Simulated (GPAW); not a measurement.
# TiO2 (Rutile): what the settings do to the optical spectrum

Aim: to see which settings the spectrum of TiO2 (Rutile) depends on, and what each costs.

Calculated with GPAW 26.7.0; DFT, PBE, plane-wave PAW (GPAW data sets), scalar-relativistic, RPA, optical limit.

**1. Starting point**

The structure is tetragonal, space group P4_2/mnm (No. 136). Conventional cell: a = 4.592 Å, b = 4.592 Å, c = 2.957 Å, α = 90.00°, β = 90.00°, γ = 90.00°. Nearest to Ti lie 6 O at 1.95 to 1.98 Å. O has 3 Ti at 1.95 to 1.98 Å nearest. Farther neighbours and most contacts between anions are not listed.

Coordinates:

```xyz
6
Lattice="4.5922 0.0000 0.0000 0.0000 4.5922 0.0000 0.0000 0.0000 2.9574" Properties=species:S:1:pos:R:3 pbc="T T T"
Ti    2.2961    2.2961    1.4787
Ti    0.0000    0.0000    0.0000
O     3.6965    0.8957    1.4787
O     3.1918    3.1918    0.0000
O     0.8957    3.6965    1.4787
O     1.4004    1.4004    0.0000
```

**2. Bands for the response**

At the fixed density, many empty bands are solved on the mesh of the response, since the spectrum sums over them.

This step: DFT, PBE, plane-wave PAW (GPAW data sets), scalar-relativistic, bands at fixed density (GPAW 26.7.0).

nscf.py reads:

```python
from ase.dft.bandgap import bandgap
from gpaw import GPAW, FermiDirac

calc = GPAW('gs.gpw').fixed_density(kpts={'size': (7, 7, 11), 'gamma': True}, nbands=65, convergence={'bands': 59},
                                    occupations=FermiDirac(0.001), txt='nscf.txt')
print('gap (eV)', bandgap(calc, output=None)[0])
print('direct gap (eV)', bandgap(calc, direct=True, output=None)[0])
print('top band over the Fermi level (eV)', min(calc.get_eigenvalues(kpt=k)[58] for k in range(len(calc.get_ibz_k_points()))) - calc.get_fermi_level())
calc.write('full.gpw', mode='all')
```

Started as:

```
$ OMP_NUM_THREADS=1 python nscf.py
```

Numbers of over 12 decimals in the logs are rounded to 6 here.

Log:

```text
Diagonalizing LCAO Hamiltonian
Converting LCAO to pw mode
convergence criteria:
- Maximum integral of absolute [eigenst]ate change: 4e-08 eV^2 / valence electron
maximum number of iterations: 150

SCF iterations
|iter     |      energy | eigst |  dens |
|iter:   1||             | +2.93 |       |
|iter:   2||             | +1.72 |       |
|iter:   3||             | +0.40 |       |
[...]
|iter:  10||             | -6.13 |       |
|iter:  11||             | -6.91 |       |
|iter:  12||             | -7.50c|       |
SCF steps: 12
  __  _  _
 | _ |_)|_||  |
 |__||  | ||/\| - 26.7.0

Versions:
  Python: 3.12.14
  ASE:    3.29.0
  Numpy:  2.5.5
  Scipy:  1.18.1
  Libxc:  7.0.0

Input parameters:
  mode=PW(ecut=550.0),
  convergence={'bands': 59},
  gpts=array([25, 25, 16]),
  kpts=MonkhorstPack(size=(7, 7, 11), gamma=True),
  maxiter=150,
  nbands=65,
  occupations=Occupations(name='fermi-dirac', width=0.001, fixmagmom=False),
  parallel={},
  xc=XC(name='PBE')

--- standard output ---
gap (eV) 1.906112
direct gap (eV) 1.906112
top band over the Fermi level (eV) 29.836009
```

The job ended after 2.8 min (1 thread of Arm Neoverse V2, shared host; peak memory 0.4 GiB).

Numbers from this step:

```
gap on the k-mesh      : 1.906 eV
direct gap on the mesh : 1.906 eV
```

**3. Dielectric function, RPA**

Local fields let the induced charge screen the field inside the cell, which as a rule lowers ε, most along directions where the density is uneven.

This step: DFT, PBE, plane-wave PAW (GPAW data sets), scalar-relativistic, RPA, optical limit (GPAW 26.7.0).

df.py reads:

```python
from gpaw.response.df import DielectricFunction

df = DielectricFunction('full.gpw', frequencies={'type': 'nonlinear', 'domega0': 0.03, 'omega2': 8},
                        ecut=70,
                        eta=0.12,
                        nbands=59,
                        txt='df.txt')
for direction in ['x', 'z']:
    df.get_dielectric_function(xc='RPA', direction=direction, filename=f'df_{direction}.csv')
```

Started as:

```
$ OMP_NUM_THREADS=1 python df.py
```

Log:

```text
Using integrator: PointIntegrator
NonLinearFrequencyDescriptor(from 0.000 to 90.926 eV, 532 points)
Nonperiodic BCs:  [False False False]
Using integrator: PointIntegrator
NonLinearFrequencyDescriptor(from 0.000 to 90.926 eV, 532 points)
Nonperiodic BCs:  [False False False]

Calculating chi0 body with:
    Ground state adapter containing:
    Number of spins: 1
    Number of kpoints: 539
    Number of irreducible kpoints: 96
    Number of completely occupied states: 24
    Number of partially occupied states: 24

    Linear response parametrization:
    q_c: [0.0, 0.0, 0.0]
[...]
Calculating chi0 optical extensions with:
    Ground state adapter containing:
    Number of spins: 1
    Number of kpoints: 539
    Number of irreducible kpoints: 96
    Number of completely occupied states: 24
    Number of partially occupied states: 24

    Linear response parametrization:
    Number of frequency points: 532
    Planewave cutoff: 70.0
    Number of bands: 59
    Number of planewaves: 73
    Broadening (eta): 0.12
Integrating chi0 head and wings.

Symmetries of q_c:
    Direct symmetries (Uq -> q): 8
    Indirect symmetries (TUq -> q): 0
In total 8 allowed symmetries.

96 groups of equivalent kpoints. 82.189239% reduction.

Integral kind: spectral function wings
```

It took 29 s on 1 thread; peak memory 0.38 GiB.

Numbers from this step:

```
electronic dielectric constant ε∞, mean over x, y and z (by symmetry where fewer were run) : 6.909
main peak of Im epsilon, first axis                                                        : 4.481 eV
```

Values under the direct gap are tails of Lorentzian lines. The Im ε by photon energy; read off at these points:

```csv
photon energy (eV),E ∥ x,E ∥ z
0.00,0,0
0.50,0.0335,0.0424
1.00,0.0761,0.0966
1.50,0.146,0.186
2.00,0.322,0.403
2.50,1.20,1.86
3.00,7.23,8.13
3.50,7.53,10.0
3.72,7.57,10.4
3.81,7.74,10.4
4.00,6.97,9.79
4.50,7.92,7.29
5.00,5.28,4.87
5.50,3.71,3.58
6.00,3.28,4.81
6.50,3.68,4.94
7.00,5.00,6.50
7.44,5.84,12.0
7.50,6.13,11.9
8.00,4.94,7.00
8.50,3.58,5.41
9.00,1.92,3.65
9.50,1.81,2.78
10.00,1.77,1.59
10.50,1.38,1.08
11.00,1.30,0.854
11.50,1.19,0.607
12.00,1.07,0.467
12.50,1.03,0.697
13.00,1.55,0.906
13.25,1.88,0.660
13.50,1.34,0.694
```

**4. Scissors of 0.25 eV**

A scissors shift moves all empty bands up rigidly, as a cheap stand-in for the quasiparticle correction.

Edit df.py of step 3 so:

```diff
@@ -6,2 +6,3 @@
                         nbands=59,
+                        eshift=0.25,
                         txt='df.txt')
```

Started as:

```
$ OMP_NUM_THREADS=1 python df.py
```

Log:

```text
Using integrator: PointIntegrator
NonLinearFrequencyDescriptor(from 0.000 to 90.926 eV, 532 points)
Nonperiodic BCs:  [False False False]
Using integrator: PointIntegrator
NonLinearFrequencyDescriptor(from 0.000 to 90.926 eV, 532 points)
Nonperiodic BCs:  [False False False]

Calculating chi0 body with:
    Ground state adapter containing:
    Number of spins: 1
    Number of kpoints: 539
    Number of irreducible kpoints: 96
    Number of completely occupied states: 24
    Number of partially occupied states: 24

    Linear response parametrization:
    q_c: [0.0, 0.0, 0.0]
[...]
Calculating chi0 optical extensions with:
    Ground state adapter containing:
    Number of spins: 1
    Number of kpoints: 539
    Number of irreducible kpoints: 96
    Number of completely occupied states: 24
    Number of partially occupied states: 24

    Linear response parametrization:
    Number of frequency points: 532
    Planewave cutoff: 70.0
    Number of bands: 59
    Number of planewaves: 73
    Broadening (eta): 0.12
Integrating chi0 head and wings.

Symmetries of q_c:
    Direct symmetries (Uq -> q): 8
    Indirect symmetries (TUq -> q): 0
In total 8 allowed symmetries.

96 groups of equivalent kpoints. 82.189239% reduction.

Integral kind: spectral function wings
```

Elapsed: 30 s, on 1 thread; peak memory 0.38 GiB.

Numbers from this step:

| Item | Value |
| --- | --- |
| electronic dielectric constant ε∞, mean over x, y and z (by symmetry where fewer were run) | 6.630 |
| main peak of Im epsilon, first axis | 4.735 eV |

The runs together, line E ∥ x. Table of Im ε, E ∥ x by photon energy; read off at these points:

```csv
photon energy (eV),base run,scissors of 0.25 eV
0.000,0,0
0.250,0.0163,0.0134
0.500,0.0335,0.0274
0.750,0.0529,0.0430
1.000,0.0761,0.0610
1.250,0.106,0.0831
1.500,0.146,0.112
1.750,0.208,0.151
2.000,0.322,0.212
2.250,0.554,0.327
2.500,1.20,0.558
2.750,3.24,1.21
3.000,7.23,3.24
3.250,6.78,7.25
3.500,7.53,6.78
3.750,7.63,7.54
3.807,7.74,7.49
4.000,6.97,7.65
4.250,6.80,6.97
4.500,7.92,6.82
4.750,6.38,7.95
5.000,5.28,6.38
5.250,4.21,5.28
5.500,3.71,4.22
5.750,3.22,3.71
6.000,3.28,3.22
6.250,3.40,3.29
6.500,3.68,3.39
6.750,4.44,3.69
7.000,5.00,4.44
7.250,5.01,4.99
7.500,6.13,5.00
7.554,6.27,5.18
7.750,5.51,6.13
7.847,5.02,6.26
8.000,4.94,5.51
8.250,4.43,4.94
8.500,3.58,4.44
8.750,2.74,3.59
9.000,1.92,2.74
9.250,1.89,1.92
9.500,1.81,1.89
9.750,1.73,1.81
10.000,1.77,1.74
10.250,1.51,1.78
10.500,1.38,1.51
10.750,1.19,1.38
11.000,1.30,1.21
11.250,1.13,1.32
11.500,1.19,1.14
11.750,1.28,1.20
12.000,1.07,1.28
12.250,1.17,1.07
12.500,1.03,1.18
12.750,1.33,1.03
13.000,1.55,1.33
13.250,1.88,1.55
13.500,1.34,1.87
13.750,1.07,1.34
```

ε∞ goes from 6.91 to 6.63 and the main peak goes from 4.48 to 4.73 eV, at about the same cost with the bands' step included (this step alone took 30 s, against 29 s).

The most distinct maxima of the Im ε, E ∥ x (base run) lie at 2.98, 3.81, 4.47 and 7.55 eV, the highest at 4.47 eV. 

**5. Scissors of 0.5 eV**

Edit df.py of step 4 so:

```diff
@@ -6,3 +6,3 @@
                         nbands=59,
-                        eshift=0.25,
+                        eshift=0.5,
                         txt='df.txt')
```

Started as:

```
$ OMP_NUM_THREADS=1 python df.py
```

Log:

```text
Using integrator: PointIntegrator
NonLinearFrequencyDescriptor(from 0.000 to 90.926 eV, 532 points)
Nonperiodic BCs:  [False False False]
Using integrator: PointIntegrator
NonLinearFrequencyDescriptor(from 0.000 to 90.926 eV, 532 points)
Nonperiodic BCs:  [False False False]

Calculating chi0 body with:
    Ground state adapter containing:
    Number of spins: 1
    Number of kpoints: 539
    Number of irreducible kpoints: 96
    Number of completely occupied states: 24
    Number of partially occupied states: 24

    Linear response parametrization:
    q_c: [0.0, 0.0, 0.0]
[...]
Calculating chi0 optical extensions with:
    Ground state adapter containing:
    Number of spins: 1
    Number of kpoints: 539
    Number of irreducible kpoints: 96
    Number of completely occupied states: 24
    Number of partially occupied states: 24

    Linear response parametrization:
    Number of frequency points: 532
    Planewave cutoff: 70.0
    Number of bands: 59
    Number of planewaves: 73
    Broadening (eta): 0.12
Integrating chi0 head and wings.

Symmetries of q_c:
    Direct symmetries (Uq -> q): 8
    Indirect symmetries (TUq -> q): 0
In total 8 allowed symmetries.

96 groups of equivalent kpoints. 82.189239% reduction.

Integral kind: spectral function wings
```

Run time: 29 s. Hardware: 1 thread; peak memory 0.38 GiB.

This step gave:

```
electronic dielectric constant ε∞, mean over x, y and z (by symmetry where fewer were run) : 6.381
main peak of Im epsilon, first axis                                                        : 4.982 eV
```

The runs together, line E ∥ x. The Im ε, E ∥ x by photon energy; read off at these points:

```csv
photon energy (eV),base run,scissors of 0.5 eV
0.00,0,0
0.50,0.0335,0.0228
1.00,0.0761,0.0500
1.50,0.146,0.0884
2.00,0.322,0.156
2.50,1.20,0.330
3.00,7.23,1.21
3.50,7.53,7.26
3.81,7.74,7.19
4.00,6.97,7.55
4.50,7.92,6.99
5.00,5.28,7.93
5.50,3.71,5.29
6.00,3.28,3.71
6.50,3.68,3.29
7.00,5.00,3.69
7.50,6.13,5.00
8.00,4.94,6.12
8.09,4.82,6.26
8.50,3.58,4.95
9.00,1.92,3.59
9.50,1.81,1.92
10.00,1.77,1.81
10.50,1.38,1.78
11.00,1.30,1.38
11.50,1.19,1.31
12.00,1.07,1.20
12.50,1.03,1.08
13.00,1.55,1.03
13.25,1.88,1.33
13.50,1.34,1.55
```

ε∞ goes from 6.91 to 6.38 and the main peak goes from 4.48 to 4.98 eV, at about the same cost with the bands' step included (this step alone took 29 s, against 29 s).

The most distinct maxima of the Im ε, E ∥ x (base run) lie at 2.98, 3.81, 4.47 and 7.55 eV, the highest at 4.47 eV. 

**6. Scissors of 0.75 eV**

The gap is opened by hand; the transitions move up and the static response falls.

Edit df.py of step 5 so:

```diff
@@ -6,3 +6,3 @@
                         nbands=59,
-                        eshift=0.5,
+                        eshift=0.75,
                         txt='df.txt')
```

Started as:

```
$ OMP_NUM_THREADS=1 python df.py
```

Log:

```text
Using integrator: PointIntegrator
NonLinearFrequencyDescriptor(from 0.000 to 90.926 eV, 532 points)
Nonperiodic BCs:  [False False False]
Using integrator: PointIntegrator
NonLinearFrequencyDescriptor(from 0.000 to 90.926 eV, 532 points)
Nonperiodic BCs:  [False False False]

Calculating chi0 body with:
    Ground state adapter containing:
    Number of spins: 1
    Number of kpoints: 539
    Number of irreducible kpoints: 96
    Number of completely occupied states: 24
    Number of partially occupied states: 24

    Linear response parametrization:
    q_c: [0.0, 0.0, 0.0]
[...]
Calculating chi0 optical extensions with:
    Ground state adapter containing:
    Number of spins: 1
    Number of kpoints: 539
    Number of irreducible kpoints: 96
    Number of completely occupied states: 24
    Number of partially occupied states: 24

    Linear response parametrization:
    Number of frequency points: 532
    Planewave cutoff: 70.0
    Number of bands: 59
    Number of planewaves: 73
    Broadening (eta): 0.12
Integrating chi0 head and wings.

Symmetries of q_c:
    Direct symmetries (Uq -> q): 8
    Indirect symmetries (TUq -> q): 0
In total 8 allowed symmetries.

96 groups of equivalent kpoints. 82.189239% reduction.

Integral kind: spectral function wings
```

The job ended after 29 s (1 thread; peak memory 0.38 GiB).

Read-outs, printed or worked out from the files:

| Quantity | Value |
| --- | --- |
| electronic dielectric constant ε∞, mean over x, y and z (by symmetry where fewer were run) | 6.158 |
| main peak of Im epsilon, first axis | 5.231 eV |

The runs together, line E ∥ x. Im ε, E ∥ x against photon energy; read off at these points:

```csv
photon energy (eV),base run,scissors of 0.75 eV
0.00,0,0
0.50,0.0335,0.0192
1.00,0.0761,0.0416
1.50,0.146,0.0718
2.00,0.322,0.120
2.50,1.20,0.219
3.00,7.23,0.565
3.50,7.53,3.24
3.81,7.74,6.80
4.00,6.97,6.79
4.50,7.92,7.65
5.00,5.28,6.83
5.22,4.36,7.96
5.50,3.71,6.39
6.00,3.28,4.23
6.50,3.68,3.22
7.00,5.00,3.40
7.50,6.13,4.44
8.00,4.94,5.00
8.33,4.15,6.28
8.50,3.58,5.51
9.00,1.92,4.43
9.50,1.81,2.75
10.00,1.77,1.89
10.50,1.38,1.74
11.00,1.30,1.51
11.50,1.19,1.20
12.00,1.07,1.14
12.50,1.03,1.29
13.00,1.55,1.18
13.25,1.88,1.03
13.50,1.34,1.33
```

ε∞ goes from 6.91 to 6.16 and the main peak goes from 4.48 to 5.23 eV, at about the same cost with the bands' step included (this step alone took 29 s, against 29 s).

**7. Scissors of 1 eV**

Edit df.py of step 6 so:

```diff
@@ -6,3 +6,3 @@
                         nbands=59,
-                        eshift=0.75,
+                        eshift=1,
                         txt='df.txt')
```

Started as:

```
$ OMP_NUM_THREADS=1 python df.py
```

Log:

```text
Using integrator: PointIntegrator
NonLinearFrequencyDescriptor(from 0.000 to 90.926 eV, 532 points)
Nonperiodic BCs:  [False False False]
Using integrator: PointIntegrator
NonLinearFrequencyDescriptor(from 0.000 to 90.926 eV, 532 points)
Nonperiodic BCs:  [False False False]

Calculating chi0 body with:
    Ground state adapter containing:
    Number of spins: 1
    Number of kpoints: 539
    Number of irreducible kpoints: 96
    Number of completely occupied states: 24
    Number of partially occupied states: 24

    Linear response parametrization:
    q_c: [0.0, 0.0, 0.0]
[...]
Calculating chi0 optical extensions with:
    Ground state adapter containing:
    Number of spins: 1
    Number of kpoints: 539
    Number of irreducible kpoints: 96
    Number of completely occupied states: 24
    Number of partially occupied states: 24

    Linear response parametrization:
    Number of frequency points: 532
    Planewave cutoff: 70.0
    Number of bands: 59
    Number of planewaves: 73
    Broadening (eta): 0.12
Integrating chi0 head and wings.

Symmetries of q_c:
    Direct symmetries (Uq -> q): 8
    Indirect symmetries (TUq -> q): 0
In total 8 allowed symmetries.

96 groups of equivalent kpoints. 82.189239% reduction.

Integral kind: spectral function wings
```

The job ended after 28 s (1 thread; peak memory 0.38 GiB).

Read-outs, printed or worked out from the files:

| Quantity | Value |
| --- | --- |
| electronic dielectric constant ε∞, mean over x, y and z (by symmetry where fewer were run) | 5.954 |
| main peak of Im epsilon, first axis | 5.482 eV |

The runs together, line E ∥ x. The Im ε, E ∥ x by photon energy; read off at these points:

```csv
photon energy (eV),base run,scissors of 1 eV
0.00,0,0
0.50,0.0335,0.0164
1.00,0.0761,0.0351
1.50,0.146,0.0595
2.00,0.322,0.0960
2.50,1.20,0.162
3.00,7.23,0.336
3.50,7.53,1.22
3.81,7.74,4.18
4.00,6.97,7.22
4.50,7.92,7.55
5.00,5.28,7.00
5.50,3.71,7.93
6.00,3.28,5.30
6.50,3.68,3.72
7.00,5.00,3.30
7.50,6.13,3.69
8.00,4.94,5.00
8.50,3.58,6.12
8.58,3.38,6.28
9.00,1.92,4.94
9.50,1.81,3.59
10.00,1.77,1.93
10.50,1.38,1.81
11.00,1.30,1.78
11.50,1.19,1.38
12.00,1.07,1.31
12.50,1.03,1.21
13.00,1.55,1.09
13.25,1.88,1.18
13.50,1.34,1.04
```

ε∞ goes from 6.91 to 5.95 and the main peak goes from 4.48 to 5.48 eV, at about the same cost with the bands' step included (this step alone took 28 s, against 29 s).

The most distinct maxima of the Im ε, E ∥ x (base run) lie at 2.98, 3.81, 4.47 and 7.55 eV, the highest at 4.47 eV. 

**8. Scissors of 1.5 eV**

Edit df.py of step 7 so:

```diff
@@ -6,3 +6,3 @@
                         nbands=59,
-                        eshift=1,
+                        eshift=1.5,
                         txt='df.txt')
```

Started as:

```
$ OMP_NUM_THREADS=1 python df.py
```

Log:

```text
Using integrator: PointIntegrator
NonLinearFrequencyDescriptor(from 0.000 to 90.926 eV, 532 points)
Nonperiodic BCs:  [False False False]
Using integrator: PointIntegrator
NonLinearFrequencyDescriptor(from 0.000 to 90.926 eV, 532 points)
Nonperiodic BCs:  [False False False]

Calculating chi0 body with:
    Ground state adapter containing:
    Number of spins: 1
    Number of kpoints: 539
    Number of irreducible kpoints: 96
    Number of completely occupied states: 24
    Number of partially occupied states: 24

    Linear response parametrization:
    q_c: [0.0, 0.0, 0.0]
[...]
Calculating chi0 optical extensions with:
    Ground state adapter containing:
    Number of spins: 1
    Number of kpoints: 539
    Number of irreducible kpoints: 96
    Number of completely occupied states: 24
    Number of partially occupied states: 24

    Linear response parametrization:
    Number of frequency points: 532
    Planewave cutoff: 70.0
    Number of bands: 59
    Number of planewaves: 73
    Broadening (eta): 0.12
Integrating chi0 head and wings.

Symmetries of q_c:
    Direct symmetries (Uq -> q): 8
    Indirect symmetries (TUq -> q): 0
In total 8 allowed symmetries.

96 groups of equivalent kpoints. 82.189239% reduction.

Integral kind: spectral function wings
```

The job ended after 29 s (1 thread; peak memory 0.38 GiB).

Read-outs, printed or worked out from the files:

* electronic dielectric constant ε∞, mean over x, y and z (by symmetry where fewer were run): 5.599
* main peak of Im epsilon, first axis: 5.980 eV

The runs together, line E ∥ x. Im ε, E ∥ x against photon energy; read off at these points:

```csv
photon energy (eV),base run,scissors of 1.5 eV
0.00,0,0
0.50,0.0335,0.0123
1.00,0.0761,0.0259
1.50,0.146,0.0426
2.00,0.322,0.0656
2.50,1.20,0.101
3.00,7.23,0.166
3.50,7.53,0.339
3.81,7.74,0.674
4.00,6.97,1.22
4.50,7.92,7.23
5.00,5.28,7.56
5.50,3.71,7.01
6.00,3.28,7.93
6.50,3.68,5.32
7.00,5.00,3.72
7.50,6.13,3.30
8.00,4.94,3.71
8.50,3.58,5.00
9.00,1.92,6.11
9.09,1.94,6.26
9.50,1.81,4.95
10.00,1.77,3.59
10.50,1.38,1.93
11.00,1.30,1.81
11.50,1.19,1.79
12.00,1.07,1.39
12.50,1.03,1.32
13.00,1.55,1.21
13.25,1.88,1.31
13.50,1.34,1.10
```

ε∞ goes from 6.91 to 5.60 and the main peak goes from 4.48 to 5.98 eV, at about the same cost with the bands' step included (this step alone took 29 s, against 29 s).

**9. The ladder**

Times include the step that made the bands; memory is that of the last step alone.

Times are for 1 thread of Arm Neoverse V2, shared host. The series side by side:

```csv
no.,run,"electronic dielectric constant ε∞, mean over x, y and z (by symmetry where fewer were run)","main peak of Im epsilon, first axis (eV)",time,memory (GiB)
1,"dielectric function, RPA",6.909,4.481,3.3 min,0.38
2,scissors of 0.25 eV,6.630,4.735,3.3 min,0.38
3,scissors of 0.5 eV,6.381,4.982,3.3 min,0.38
4,scissors of 0.75 eV,6.158,5.231,3.2 min,0.38
5,scissors of 1 eV,5.954,5.482,3.2 min,0.38
6,scissors of 1.5 eV,5.599,5.980,3.3 min,0.38
```

**10. Summary of results**

| Property | Result |
| --- | --- |
| electronic dielectric constant ε∞, mean over x, y and z (by symmetry where fewer were run) (RPA) | 6.91 |
| main peak of Im epsilon, first axis | 4.48 eV |

ε∞ moves most in “scissors of 1.5 eV” (-19 %), “scissors of 1 eV” (-14 %) and “scissors of 0.75 eV” (-11 %). On the mesh the gap is 1.91 eV and the least direct gap 1.91 eV. Across the runs of step 9 the electronic dielectric constant ε∞, mean over x, y and z (by symmetry where fewer were run) runs from 5.60 (scissors of 1.5 eV) to 6.91 (dielectric function, RPA). Excitons and phonon-assisted transitions are missing; PBE gaps are as a rule too small, which pulls the onset down and ε∞ up. The sum runs over mesh points, so small or evenly spaced maxima can still be ripples of the mesh. In this version of GPAW the matrix elements of the optical limit are incomplete, which can lower ε − 1 by up to a tenth where first-row anions or d states rule, and shift it by more in d metals.

[Machine, clock and banner lines and Python warnings are left out of the logs.]

[Logs are printed without paths, hosts, clocks, repeated set-up lines and the standing remarks that a program may print on its own settings, such as how far it seeks lower states.]

[Hosts, paths, dates, database ids (printed as entryN), source tags and the programs' standing remarks are cut or masked in the printed files.]
